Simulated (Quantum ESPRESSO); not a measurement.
## Core-hole calculation of the O K edge in ZnGeO3 (R-3)

What does one-electron theory with a core hole give for the O K edge of ZnGeO3 (R-3)?

Method: X-ray absorption near-edge structure, plane-wave PAW PBEsol, one-electron final states by a Lanczos continued fraction, in Quantum ESPRESSO 7.5.

## (1) Set-up

The structure is trigonal, space group R-3 (No. 148). Conventional cell: a = 5.045 Å, b = 5.045 Å, c = 14.083 Å, α = 90.00°, β = 90.00°, γ = 120.00°. Nearest to Ge lie 6 O at 1.90 to 1.96 Å. Nearest to Zn lie 6 O at 2.02 to 2.34 Å. Nearest to O lie 2 Ge at 1.90 to 1.96 Å and 2 Zn at 2.02 to 2.34 Å. Farther neighbours and most contacts between anions are not listed.

## (2) The field without a hole

A plain self-consistent run shows whether there is a gap, which decides the set-up of the core-hole run.

File scf.in:

```
&control
   calculation='scf', prefix='x', pseudo_dir='../pp', outdir='tmp', tprnfor=.true.
/
&system
   ibrav=0, nat=10, ntyp=4, nbnd=42
   ecutwfc=50, ecutrho=360
   occupations='smearing', smearing='mv', degauss=0.015
/
&electrons
   conv_thr=1.0e-07, electron_maxstep=120
   mixing_beta=0.5
/
ATOMIC_SPECIES
Ge 1.0 Ge.pbesol-n-kjpaw.UPF
Zn 1.0 Zn.pbesol-dn-kjpaw.UPF
O3 1.0 O.pbesol-n-kjpaw.UPF
O 1.0 O.pbesol-n-kjpaw.UPF
CELL_PARAMETERS angstrom
  2.52268798 1.45647459 4.69420098
  -2.52268798 1.45647459 4.69420098
  0.00000000 -2.91294917 4.69420098
ATOMIC_POSITIONS crystal
Ge   0.84365300 0.84365300 0.84365300
Ge   0.15634700 0.15634700 0.15634700
Zn   0.63163300 0.63163300 0.63163300
Zn   0.36836700 0.36836700 0.36836700
O3   0.21418200 0.95362800 0.56093300
O    0.56093300 0.21418200 0.95362800
O    0.95362800 0.56093300 0.21418200
O    0.43906700 0.78581800 0.04637200
O    0.78581800 0.04637200 0.43906700
O    0.04637200 0.43906700 0.78581800
K_POINTS automatic
7 7 7 0 0 0
```

File Ge.pbesol-n-kjpaw.ld1.in:

```
&input
   title='Ge', zed=32., rel=1, iswitch=3, dft='PBESOL',
   config='[Ar] 4s2 4p2 3d10 4d-1'
/
&inputp
   file_pseudopw='Ge.pbesol-n-kjpaw.UPF', author='',
   lpaw=.true.,
   pseudotype=3,
   lloc=2,
   which_augfun='PSQ',
   rmatch_augfun_nc=.true.,
   nlcc=.true.,
   new_core_ps=.true.,
   rcore=1.8,
   tm=.true.,
   lgipaw_reconstruction=.true., use_paw_as_gipaw=.true.
/
5
4S  1  0  2.00  0.00  1.50  1.70  0.0
4S  1  0  0.00  0.30  1.50  1.70  0.0
4P  2  1  2.00  0.00  1.50  2.00  0.0
4P  2  1  0.00  0.30  1.50  2.00  0.0
4D  3  2 -2.00  0.50  2.20  2.20  0.0
```

File Zn.pbesol-dn-kjpaw.ld1.in:

```
&input
   title='Zn', zed=30., rel=1, iswitch=3, dft='PBESOL',
   config='[Ar] 4s2 4p0.3 3d9.7'
/
&inputp
   file_pseudopw='Zn.pbesol-dn-kjpaw.UPF', author='',
   lpaw=.true.,
   pseudotype=3,
   lloc=-1,
   rcloc=1.9,
   which_augfun='PSQ',
   rmatch_augfun_nc=.true.,
   nlcc=.true.,
   new_core_ps=.true.,
   rcore=1.0,
   tm=.true.,
   lgipaw_reconstruction=.true., use_paw_as_gipaw=.true.
/
6
4S  1  0  2.00  0.00  1.20  2.20  0.0
4S  1  0  0.00  6.10  1.20  2.20  0.0
4P  2  1  0.30  0.00  1.20  2.20  0.0
4P  2  1  0.00  6.30  1.20  2.20  0.0
3D  3  2  9.70  0.00  1.20  1.70  0.0
3D  3  2  0.00 -0.80  1.20  1.70  0.0
```

File O.pbesol-n-kjpaw.ld1.in:

```
&input
   title='O', zed=8., rel=1, iswitch=3, dft='PBESOL',
   config='[He] 2s2 2p4'
/
&inputp
   file_pseudopw='O.pbesol-n-kjpaw.UPF', author='',
   lpaw=.true.,
   pseudotype=3,
   lloc=-1,
   rcloc=1.1,
   which_augfun='PSQ',
   rmatch_augfun_nc=.true.,
   nlcc=.true.,
   new_core_ps=.true.,
   rcore=0.7,
   tm=.true.,
   lgipaw_reconstruction=.true., use_paw_as_gipaw=.true.
/
4
2S  1  0  2.00  0.00  1.00  1.30  0.0
2S  1  0  0.00  1.00  1.00  1.30  0.0
2P  2  1  4.00  0.00  0.90  1.35  0.0
2P  2  1  0.00  0.05  0.90  1.35  0.0
```

Launch:

```
OMP_NUM_THREADS=1 mpirun --oversubscribe --bind-to none -np 4 pw.x -nk 4 -in scf.in > scf.out
```

The program printed:

```text
     [... banner and references ...]
G-vector sticks info
     --------------------

     Using Slab Decomposition

     bravais-lattice index     =            0
     lattice parameter (alat)  =      10.4399  a.u.
     unit-cell volume          =     698.3546 (a.u.)^3
     number of atoms/cell      =           10
     number of atomic types    =            4
     number of electrons       =        68.00
     number of Kohn-Sham states=           42
     kinetic-energy cutoff     =      50.0000  Ry
     charge density cutoff     =     360.0000  Ry
     scf convergence threshold =      1.0E-07
     mixing beta               =       0.5000
     number of iterations used =            8  plain     mixing
     Exchange-correlation= SLA  PW   PSX  PSC
                           (   1   4  10   8   0   0   0)

     celldm(1)=  10.439911  celldm(2)=   0.000000  celldm(3)=   0.000000
     celldm(4)=   0.000000  celldm(5)=   0.000000  celldm(6)=   0.000000

     crystal axes: (cart. coord. in units of alat)
               a(1) = (   0.456631   0.263636   0.849696 )
               a(2) = (  -0.456631   0.263636   0.849696 )
               a(3) = (   0.000000  -0.527272   0.849696 )

     reciprocal axes: (cart. coord. in units 2 pi/alat)
               b(1) = (  1.094975  0.632184  0.392297 )
               b(2) = ( -1.094975  0.632184  0.392297 )
               b(3) = (  0.000000 -1.264369  0.392297 )

     PseudoPot. #1 for Ge:     Pseudo is Projector augmented-wave + core cor, Zval =  4.0

     PseudoPot. #2 for Zn:     Pseudo is Projector augmented-wave + core cor, Zval = 12.0

     ../pp/O.pbesol-n-kjpaw.UPF
     Pseudo is Projector augmented-wave + core cor, Zval =  6.0
     Shape of augmentation charge: PSQ
     Using radial grid of 1095 points,  4 beta functions with:
                l(1) =   0
                l(2) =   0
                l(3) =   1
                l(4) =   1
     Q(r) pseudized with 0 coefficients

     ../pp/O.pbesol-n-kjpaw.UPF
     Pseudo is Projector augmented-wave + core cor, Zval =  6.0
     Shape of augmentation charge: PSQ
     Using radial grid of 1095 points,  4 beta functions with:
                l(1) =   0
                l(2) =   0
                l(3) =   1
                l(4) =   1
     Q(r) pseudized with 0 coefficients

     atomic species   valence    mass     pseudopotential
     Ge                4.00     1.00000     Ge( 1.00)
     Zn               12.00     1.00000     Zn( 1.00)
     O3                6.00     1.00000     O ( 1.00)
     O                 6.00     1.00000     O ( 1.00)

     No symmetry found

   Cartesian axes

     site n.     atom                  positions (alat units)
         1        Ge     tau(   1) = (   0.0000000   0.0000000   2.1505466  )
         2        Ge     tau(   2) = (   0.0000000   0.0000000   0.3985424  )
         3        Zn     tau(   3) = (  -0.0000000   0.0000000   1.6100888  )
         4        Zn     tau(   4) = (   0.0000000   0.0000000   0.9390003  )
         5        O3     tau(   5) = (  -0.3376541   0.0121125   1.4689066  )
         6        O      tau(   6) = (   0.1583373  -0.2984733   1.4689066  )
         7        O      tau(   7) = (   0.1793168   0.2863608   1.4689066  )
         8        O      tau(   8) = (  -0.1583373   0.2984733   1.0801824  )
         9        O      tau(   9) = (   0.3376541  -0.0121125   1.0801824  )
        10        O      tau(  10) = (  -0.1793168  -0.2863608   1.0801824  )

     number of k points=   172  Marzari-Vanderbilt smearing, width (Ry)=  0.0150

     Number of k-points >= 100: set verbosity='high' to print them.

     Dense  grid:    80609 G-vectors     FFT dimensions: (  64,  64,  64)

     Smooth grid:    33387 G-vectors     FFT dimensions: (  48,  48,  48)

     Initial potential from superposition of free atoms

     starting charge      67.9916, renormalised to      68.0000
     Starting wfcs are   50 randomized atomic wfcs
     Checking if some PAW data can be deallocated...

     per-process dynamical memory:   183.9 Mb

     Self-consistent Calculation

     iteration #  1     ecut=    50.00 Ry     beta= 0.50
     Davidson diagonalization with overlap
     ethr =  1.00E-02,  avg # of iterations =  2.0

     total energy              =   -1050.12734870 Ry
     estimated scf accuracy    <       2.08598012 Ry

     iteration #  2     ecut=    50.00 Ry     beta= 0.50
     Davidson diagonalization with overlap
     ethr =  3.07E-03,  avg # of iterations =  4.0

     total energy              =   -1051.01902554 Ry
     estimated scf accuracy    <       0.28825072 Ry

     iteration #  3     ecut=    50.00 Ry     beta= 0.50
     Davidson diagonalization with overlap
     ethr =  4.24E-04,  avg # of iterations =  4.8

     total energy              =   -1051.06950587 Ry
     estimated scf accuracy    <       0.06847980 Ry

     iteration #  4     ecut=    50.00 Ry     beta= 0.50
     Davidson diagonalization with overlap
     ethr =  1.01E-04,  avg # of iterations =  5.9

     total energy              =   -1051.11128319 Ry
     estimated scf accuracy    <       0.02105534 Ry

     iteration #  5     ecut=    50.00 Ry     beta= 0.50
     Davidson diagonalization with overlap
     c_bands:  1 eigenvalues not converged
     c_bands:  1 eigenvalues not converged
     c_bands:  1 eigenvalues not converged
     ethr =  3.10E-05,  avg # of iterations =  9.2

     total energy              =   -1051.10775899 Ry
     estimated scf accuracy    <       0.00993110 Ry

[...]
c_bands:  1 eigenvalues not converged
     c_bands:  1 eigenvalues not converged
[...]
c_bands:  1 eigenvalues not converged
[...]
total energy              =   -1051.11249554 Ry
[...]
iteration # 11     ecut=    50.00 Ry     beta= 0.50
     Davidson diagonalization with overlap
     ethr =  1.20E-09,  avg # of iterations =  5.8

     total energy              =   -1051.11249609 Ry
     estimated scf accuracy    <       0.00000126 Ry

     iteration # 12     ecut=    50.00 Ry     beta= 0.50
     Davidson diagonalization with overlap
     ethr =  1.20E-09,  avg # of iterations =  1.0

     total energy              =   -1051.11249606 Ry
     estimated scf accuracy    <       0.00000030 Ry

     iteration # 13     ecut=    50.00 Ry     beta= 0.50
     Davidson diagonalization with overlap
     ethr =  4.34E-10,  avg # of iterations =  2.5

     End of self-consistent calculation

     Number of k-points >= 100: set verbosity='high' to print the bands.

     the Fermi energy is     8.1216 ev

!    total energy              =   -1051.11249616 Ry
     total all-electron energy =    -16468.947366 Ry
     estimated scf accuracy    <          2.2E-09 Ry
     smearing contrib. (-TS)   =       0.00000000 Ry
     internal energy E=F+TS    =   -1051.11249616 Ry

     The total energy is F=E-TS. E is the sum of the following terms:
     one-electron contribution =    -180.13348605 Ry
     hartree contribution      =     155.23399275 Ry
     xc contribution           =    -151.09834278 Ry
     ewald contribution        =    -334.71463392 Ry
     one-center paw contrib.   =    -540.40002615 Ry

     convergence has been achieved in  13 iterations

     Forces acting on atoms (cartesian axes, Ry/au):

     atom    1 type  1   force =     0.00000018   -0.00000013   -0.00516684
     atom    2 type  1   force =     0.00000046   -0.00000035    0.00516651
     atom    3 type  2   force =    -0.00000114   -0.00000083   -0.00343066
     atom    4 type  2   force =     0.00000251    0.00000155    0.00342956
     atom    5 type  3   force =     0.01275625    0.00715297    0.01587544
     atom    6 type  4   force =    -0.01257173    0.00746973    0.01587454
     atom    7 type  4   force =    -0.00018493   -0.01462201    0.01587424
     atom    8 type  4   force =     0.01257263   -0.00746968   -0.01587351
     atom    9 type  4   force =    -0.01275511   -0.00715354   -0.01587494
     atom   10 type  4   force =     0.00018088    0.01462229   -0.01587433

     Total force =     0.053592     Total SCF correction =     0.000042

     XML data file, charge density, pseudopotentials, collected wavefunctions

=------------------------------------------------------------------------------=
   JOB DONE.
=------------------------------------------------------------------------------=
```

The job ended after 3.4 min (4 MPI ranks of Intel Xeon Platinum 8488C (Sapphire Rapids), shared host; peak memory 0.3 GiB; 13 min of CPU time).

Absorbing atoms carry a label of their own (element plus a letter or digit), as the spectrum program needs them as separate species.

The mesh shows a gap of 1.96 eV, so the hole is first treated in a charged cell, without the excited electron.

## (3) Spectrum without a core hole, O atom 5

Without a hole the spectrum is the empty density of states of the right symmetry on the absorber, weighted by matrix elements. It needs only the small cell and serves as the baseline.

The absorber has 1 Ge at 1.90 Å, 1 Ge at 1.96 Å, 1 Zn at 2.02 Å and 1 Zn at 2.34 Å (4-fold, site symmetry 1).

File xspectra.in:

```
&input_xspectra
   calculation='xanes_dipole', edge='K'
   prefix='x', outdir='tmp', xiabs=3, xe0=7.9613
   xonly_plot=.false., x_save_file='xanes.sav'
   xniter=3000, xcheck_conv=20, xerror=0.005
   xcoordcrys=.false., xepsilon(1)=1, xepsilon(2)=0, xepsilon(3)=0
/
&plot
   xnepoint=413, xemin=-10, xemax=45, terminator=.true., cut_occ_states=.true.
   xgamma=0.4
/
&pseudos
   filecore='../O.wfc'
/
&cut_occ
   cut_desmooth=0.1, cut_stepl=0.05, cut_stepu=0.05, cut_ierror=1e-5
/
6 6 6 0 0 0
```

Launch:

```
OMP_NUM_THREADS=1 mpirun --oversubscribe --bind-to none -np 4 xspectra.x -nk 4 -in xspectra.in > xspectra.out
```

The program printed:

```text
     [... banner and references ...]
Reading input_file

     calculation: xanes_dipole

     xepsilon  [cartesian coordinates]:   1.000000   0.000000   0.000000

     xonly_plot: FALSE
        => complete calculation: Lanczos + spectrum plot

     filecore (core-wavefunction file): ../O.wfc

     main plot parameters:
        cut_occ_states: TRUE
        gamma_mode:  constant
        -> using xgamma [eV]:  0.40
        xemin [eV]: -10.00
        xemax [eV]:  45.00
        xnepoint:  413
        xe0 [eV]:   7.961300 (energy zero read in input file)

[...]
Results of STEP 1 successfully written in x_save_file
     x_save_file name:
     ->  xanes.sav
     x_save_file version:  2

     ... End STEP 1 ...

     ... Begin STEP 2 ...

     The spectrum is calculated using the following parameters:
        xe0 [eV]:    7.9613
        the occupied states are elimintate from the spectrum
        xemin [eV]: -10.00
        xemax [eV]:  45.00
        xnepoint:  413
        constant broadening parameter [eV]:    0.400
        Core level energy [eV]:  -543.1
         (from electron binding energy of neutral atoms in X-ray data booklet)

     Cross-section successfully written in xanes.dat

     ... End STEP 2 ...

                                END JOB XSpectra
```

Wall time 3.7 min (4 MPI ranks); peak memory 0.16 GiB; 15 min of CPU time.

The O K spectrum, O atom 5, no core hole (energy from the lowest empty level; intensity scaled to a mean of 1 over the first 20 eV; the points at xe0, where the cut of filled states can leave a spike, are interpolated; polarised curves are means over the symmetry-equivalent atoms):

| E (eV) | isotropic | ε ⊥ c | ε ∥ c |
| --- | --- | --- | --- |
| -2.0 | 0.03 | 0.03 | 0.03 |
| -1.5 | 0.04 | 0.04 | 0.04 |
| -1.0 | 0.05 | 0.05 | 0.04 |
| -0.5 | 0.06 | 0.06 | 0.05 |
| 0.0 | 0.07 | 0.07 | 0.07 |
| 0.5 | 0.10 | 0.11 | 0.10 |
| 1.0 | 0.16 | 0.16 | 0.15 |
| 1.5 | 0.23 | 0.23 | 0.23 |
| 2.0 | 0.37 | 0.38 | 0.36 |
| 2.5 | 0.57 | 0.58 | 0.55 |
| 3.0 | 1.05 | 1.11 | 0.93 |
| 3.5 | 1.73 | 1.86 | 1.47 |
| 4.0 | 1.40 | 1.47 | 1.26 |
| 4.5 | 1.49 | 1.50 | 1.47 |
| 5.0 | 1.20 | 1.30 | 1.00 |
| 5.5 | 0.86 | 0.97 | 0.64 |
| 6.0 | 0.76 | 0.84 | 0.61 |
| 6.5 | 0.89 | 0.94 | 0.78 |
| 7.0 | 0.97 | 1.00 | 0.92 |
| 7.5 | 1.04 | 1.03 | 1.06 |
| 8.0 | 1.26 | 1.25 | 1.26 |
| 8.5 | 1.62 | 1.64 | 1.58 |
| 9.0 | 2.07 | 2.08 | 2.05 |
| 9.5 | 2.59 | 2.61 | 2.56 |
| 10.0 | 2.91 | 2.98 | 2.78 |
| 10.5 | 2.81 | 2.92 | 2.59 |
| 11.0 | 2.40 | 2.42 | 2.36 |
| 11.5 | 1.61 | 1.54 | 1.75 |
| 12.0 | 1.01 | 0.97 | 1.10 |
| 12.5 | 0.75 | 0.74 | 0.78 |
| 13.0 | 0.76 | 0.77 | 0.75 |
| 13.5 | 0.88 | 0.88 | 0.88 |
| 14.0 | 0.80 | 0.78 | 0.84 |
| 14.5 | 0.65 | 0.64 | 0.67 |
| 15.0 | 0.55 | 0.55 | 0.53 |
| 15.5 | 0.47 | 0.49 | 0.42 |
| 16.0 | 0.46 | 0.50 | 0.39 |
| 16.5 | 0.51 | 0.55 | 0.41 |
| 17.0 | 0.52 | 0.57 | 0.41 |
| 17.5 | 0.44 | 0.47 | 0.40 |
| 18.0 | 0.45 | 0.45 | 0.46 |
| 18.5 | 0.47 | 0.44 | 0.51 |
| 19.0 | 0.49 | 0.46 | 0.57 |
| 19.5 | 0.46 | 0.43 | 0.52 |
| 20.0 | 0.43 | 0.40 | 0.49 |
| 20.5 | 0.43 | 0.41 | 0.48 |
| 21.0 | 0.44 | 0.44 | 0.45 |
| 21.5 | 0.43 | 0.44 | 0.43 |
| 22.0 | 0.40 | 0.40 | 0.40 |
| 22.5 | 0.39 | 0.39 | 0.38 |
| 23.0 | 0.39 | 0.40 | 0.37 |
| 23.5 | 0.40 | 0.41 | 0.39 |
| 24.0 | 0.43 | 0.43 | 0.44 |
| 24.5 | 0.45 | 0.43 | 0.49 |
| 25.0 | 0.51 | 0.47 | 0.57 |
| 25.5 | 0.58 | 0.55 | 0.66 |
| 26.0 | 0.68 | 0.64 | 0.74 |
| 26.5 | 0.83 | 0.82 | 0.83 |
| 27.0 | 0.99 | 1.03 | 0.91 |
| 27.5 | 0.98 | 1.03 | 0.89 |
| 28.0 | 0.88 | 0.93 | 0.79 |
| 28.5 | 0.82 | 0.89 | 0.70 |
| 29.0 | 0.77 | 0.84 | 0.64 |
| 29.5 | 0.74 | 0.80 | 0.63 |
| 30.0 | 0.72 | 0.77 | 0.60 |
| 30.5 | 0.70 | 0.75 | 0.61 |
| 31.0 | 0.71 | 0.72 | 0.68 |
| 31.5 | 0.74 | 0.71 | 0.78 |
| 32.0 | 0.75 | 0.69 | 0.86 |

Main maxima below 24 eV (height): 3.6 eV (1.76), 4.5 eV (1.50), 10.1 eV (2.94), 13.4 eV (0.88) and 16.8 eV (0.54). A K edge sees empty p states on the absorber.

## (4) Another broadening

The final state's lifetime shortens with energy, so measured features broaden above the edge; the saved Lanczos coefficients are redrawn with a width that grows.

File xspectra_plot.in:

```
&input_xspectra
   calculation='xanes_dipole', edge='K'
   prefix='x', outdir='tmp', xiabs=3, xe0=7.9613
   xonly_plot=.true., x_save_file='xanes.sav'
   xniter=3000, xcheck_conv=20, xerror=0.005
   xcoordcrys=.false., xepsilon(1)=1, xepsilon(2)=0, xepsilon(3)=0
/
&plot
   xnepoint=413, xemin=-10, xemax=45, terminator=.true., cut_occ_states=.true.
   gamma_mode='variable', gamma_energy(1)=4, gamma_energy(2)=25, gamma_value(1)=0.3, gamma_value(2)=2.5
/
&pseudos
   filecore='../O.wfc'
/
&cut_occ
   cut_desmooth=0.1, cut_stepl=0.05, cut_stepu=0.05, cut_ierror=1e-5
/
6 6 6 0 0 0
```

Launch:

```
OMP_NUM_THREADS=1 xspectra.x -in xspectra_plot.in > xspectra_plot.out
```

The program printed:

```text
     [... banner and references ...]
Reading input_file
     -------------------------------------------------------------------------

     calculation: xanes_dipole

     xonly_plot: TRUE
        => only the spectrum plot

     main plot parameters:
        cut_occ_states: TRUE
        gamma_mode:  variable
        -> first, constant up to point ( 4.00, 0.30) [eV]
        -> then, linear up to point (25.00, 2.50) [eV]
        -> finally, constant up to xemax
        xemin [eV]: -10.00
        xemax [eV]:  45.00
        xnepoint:  413
[...]
xemin [eV]: -10.00
        xemax [eV]:  45.00
        xnepoint:  413
        energy-dependent broadening parameter:
         -> first, constant up to point ( 4.00, 0.30) [eV]
         -> then, linear up to point (25.00, 2.50) [eV]
         -> finally, constant up to xemax
        Core level energy [eV]:  -543.1
         (from electron binding energy of neutral atoms in X-ray data booklet)

     Cross-section successfully written in xanes.dat

     -------------------------------------------------------------------------
                                END JOB XSpectra
     -------------------------------------------------------------------------
[key lines of the parts left out:]
Fermi level [eV]:   6.9816
```

Elapsed: 9.4 s, on 1 MPI rank; peak memory 0.05 GiB.

With a Lorentzian half width 0.3 eV up to 4 eV, rising linearly to 2.5 eV at 25 eV (counted from xe0, 1.0 eV below the zero used here), the maxima are 3.6 eV (1.90), 4.5 eV (1.48) and 10.0 eV (2.23).

(Continued in part 2 of 4.)

[Banner, clock and machine lines of the logs are left out without a mark of their own.]

[Logs are printed without paths, hosts, clocks, repeated set-up lines and the standing remarks that a program may print on its own settings, such as how far it seeks lower states.]

[Hosts, paths, dates, database ids (printed as entryN), source tags and the programs' standing remarks are cut or masked in the printed files.]

[Lists of maxima count a maximum above −3 eV only where it reaches 4 % of the highest in the window and stands out from its surroundings by 2 % of it (1.5 % where it reaches 55 %); shoulders and weaker maxima are passed over, and of the rest the first, up to two pre-edge ones and the few strongest are named.]
